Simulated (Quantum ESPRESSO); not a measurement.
# ZrB2 (P6/mmm): phonons by level of theory, part 4 of 4

Aim: how far do the phonons of ZrB2 (P6/mmm) hang on the functional and the potentials?

Quantum ESPRESSO 7.5; DFT LDA, scalar-relativistic, plane waves, PseudoDojo norm-conserving pseudopotentials.

So far. Step 15 (Linear response at Γ, PBEsol, PseudoDojo NC): The acoustic modes at Γ come out as far as 6.6 cm⁻¹ from zero, where they should vanish, a small numerical error. Step 16 (Modes with the sum rule, PBEsol, PseudoDojo NC): With PBEsol and PseudoDojo NC the highest optical mode lies at 791 cm⁻¹, -0.8 % from the first level, in a cell 2.0 % larger.

**17. Check by a frozen phonon, PBEsol, PseudoDojo NC**

Level of this step: DFT PBEsol, scalar-relativistic, plane waves, PseudoDojo norm-conserving pseudopotentials (Quantum ESPRESSO).

The atoms are moved along one mode, by 0.015 Å at most in any Cartesian component, and the restoring forces give its frequency without the response code: a check of the response kernel of this functional.

File frozen.in:

```
 &control
    calculation='scf',
    prefix='x',
    outdir='./tmp',
    pseudo_dir='./pseudo',
    tprnfor=.true.,
 /
 &system
    ibrav=0,
    nat=3,
    ntyp=2,
    ecutwfc=76.0,
    occupations='smearing',
    smearing='mv',
    degauss=0.02,
 /
 &electrons
    conv_thr=1.0d-11,
    mixing_beta=0.7,
    electron_maxstep=100,
 /
ATOMIC_SPECIES
 Zr     91.2240  Zr.upf
 B      10.8100  B.upf
CELL_PARAMETERS angstrom
     3.157060274    0.000000000    0.000000000
    -1.578530137    2.734094399    0.000000000
     0.000000000    0.000000000    3.507002625
ATOMIC_POSITIONS crystal
 Zr     0.000000000   0.000000000   0.000000000
 B      0.336241862   0.672152944   0.500000000
 B      0.663758138   0.327847056   0.500000000
K_POINTS automatic
 15 15 10 0 0 0
```

Command:

```
OMP_NUM_THREADS=1 mpirun -n 4 pw.x -nk 4 -in frozen.in > frozen.out
```

The program printed:

```text
[banners, grids, parts of the stress and lines that vanish by symmetry left out]
[banner, memory and clock lines left out]
Program PWSCF v.7.5

[...]
kinetic-energy cutoff     =      76.0000  Ry
     charge density cutoff     =     304.0000  Ry
     scf convergence threshold =      1.0E-11
[...]
Exchange-correlation= PBESOL
                           (   1   4  10   8   0   0   0)
[...]
4 Sym. Ops., with inversion, found
[...]
number of k points=   678  Marzari-Vanderbilt smearing, width (Ry)=  0.0200
[...]
c_bands:  1 eigenvalues not converged
     c_bands:  1 eigenvalues not converged
     c_bands:  1 eigenvalues not converged
     c_bands:  1 eigenvalues not converged
     c_bands:  1 eigenvalues not converged
[...]
End of self-consistent calculation
[...]
the Fermi energy is    15.9928 ev
!    total energy              =    -113.17805748 Ry
[...]
convergence has been achieved in  10 iterations
[...]
atom    1 type  1   force =     0.00000000    0.00000000    0.00000000
     atom    2 type  2   force =    -0.00047106   -0.01502768    0.00000000
     atom    3 type  2   force =     0.00047106    0.01502768    0.00000000
     Total force =     0.021263     Total SCF correction =     0.000000

     XML data file, charge density, pseudopotentials, collected wavefunctions
```

Elapsed: 3 min, on 4 MPI ranks of Intel Xeon at 2.50GHz (Skylake/Cascade Lake), shared host.

This step gave:

```yaml
frequency_from_the_forces: 804.9 cm⁻¹
frequency_from_linear_response: 791.2 cm⁻¹
```

The forces give 804.9 cm⁻¹ against 791.2 cm⁻¹ from linear response after the sum rule.

**18. A frozen mode, PBEsol, PseudoDojo NC**

The atoms are moved along one mode, by 0.015 Å at most in any Cartesian component, and the restoring forces give its frequency without the response code: a check of the response kernel of this functional.

Edit frozen.in of step 17 so:

```diff
@@ -29,5 +29,5 @@
 ATOMIC_POSITIONS crystal
- Zr     0.000000000   0.000000000   0.000000000
- B      0.336241862   0.672152944   0.500000000
- B      0.663758138   0.327847056   0.500000000
+ Zr    -0.001422935  -0.000594040   0.000000000
+ B      0.339337809   0.669173107   0.500000000
+ B      0.672671142   0.335839774   0.500000000
 K_POINTS automatic
```

The program printed:

```text
[banners, grids, parts of the stress and lines that vanish by symmetry left out]
[banner, memory and clock lines left out]
Program PWSCF v.7.5

[...]
kinetic-energy cutoff     =      76.0000  Ry
     charge density cutoff     =     304.0000  Ry
     scf convergence threshold =      1.0E-11
[...]
Exchange-correlation= PBESOL
                           (   1   4  10   8   0   0   0)
[...]
2 Sym. Ops. (no inversion) found
[...]
number of k points=   678  Marzari-Vanderbilt smearing, width (Ry)=  0.0200
[...]
c_bands:  1 eigenvalues not converged
     c_bands:  1 eigenvalues not converged
     c_bands:  1 eigenvalues not converged
     c_bands:  1 eigenvalues not converged
     c_bands:  1 eigenvalues not converged
     c_bands:  1 eigenvalues not converged
[...]
End of self-consistent calculation
[...]
the Fermi energy is    15.9930 ev
!    total energy              =    -113.17826887 Ry
[...]
convergence has been achieved in  10 iterations
[...]
atom    1 type  1   force =     0.00991887    0.00453160    0.00000000
     atom    2 type  2   force =    -0.00501203   -0.00231136    0.00000000
     atom    3 type  2   force =    -0.00490684   -0.00222025    0.00000000
     Total force =     0.013356     Total SCF correction =     0.000000

     XML data file, charge density, pseudopotentials, collected wavefunctions
```

The job ended after 3.1 min (4 MPI ranks).

This step gave:

| Item | Value |
| --- | --- |
| frequency from the forces | 462.4 cm⁻¹ |
| frequency from linear response | 462.3 cm⁻¹ |

The forces give 462.4 cm⁻¹ against 462.3 cm⁻¹ from linear response after the sum rule.

**19. All levels side by side**

Crystal sum rule. Levels:

```csv
functional,potentials,ecutwfc (Ry),k mesh,volume (Å³/atom),pressure (GPa),gap (eV),optical mode 1 (cm⁻¹),optical mode 2 (cm⁻¹),optical mode 3 (cm⁻¹),optical mode 4 (cm⁻¹),optical mode 5 (cm⁻¹),optical mode 6 (cm⁻¹),mean ε∞,CPU time (s)
LDA,PseudoDojo norm-conserving,76,15x15x10,9.892,-0.09,0,468.4,468.4,488.6,579.4,797.9,797.9,–,3010
PBE,PseudoDojo norm-conserving,76,15x15x10,10.28,-0.04,0,449.9,449.9,467.1,556.2,768.8,768.8,–,3019
PBEsol,PseudoDojo norm-conserving,76,15x15x10,10.09,-0.04,0,462.3,462.3,481.2,566.3,791.2,791.2,–,3155
```

**20. Summary of results**

- space group after relaxation: P6/mmm
- volume per atom: 9.89 Å³
- highest optical zone-centre mode (no LO-TO term): 797.9 cm⁻¹
- lowest optical zone-centre mode: 468.4 cm⁻¹
- imaginary optical modes at the zone centre, first level (no q mesh in this session): none
- highest listed optical mode, LDA with PseudoDojo NC: 797.9 cm⁻¹
- highest listed optical mode, PBE with PseudoDojo NC: 768.8 cm⁻¹
- highest listed optical mode, PBEsol with PseudoDojo NC: 791.2 cm⁻¹

Counted from their means, the levels span 3.9 % in volume and 3.7 % in the highest listed mode. Levels with a larger cell give a softer mode. At the LDA level the optical modes of ZrB2 (P6/mmm) at the zone centre run from 468 to 798 cm⁻¹. Of the 6 optical modes, 3 are infrared active alone, 1 is silent and 2 are Raman active alone; inversion symmetry keeps the two sets apart. These are harmonic frequencies at zero temperature: anharmonic shifts and linewidths and thermal expansion are left out. In a metal the frequencies hang on the k mesh and the smearing, most of all near Kohn anomalies.

[Host names and launcher messages were left out of these logs when they were recorded.]

[Logs are printed without paths, hosts, clocks, repeated set-up lines and the standing remarks that a program may print on its own settings, such as how far it seeks lower states.]

[Hosts, paths, dates, database ids (printed as entryN), source tags and the programs' standing remarks are cut or masked in the printed files.]
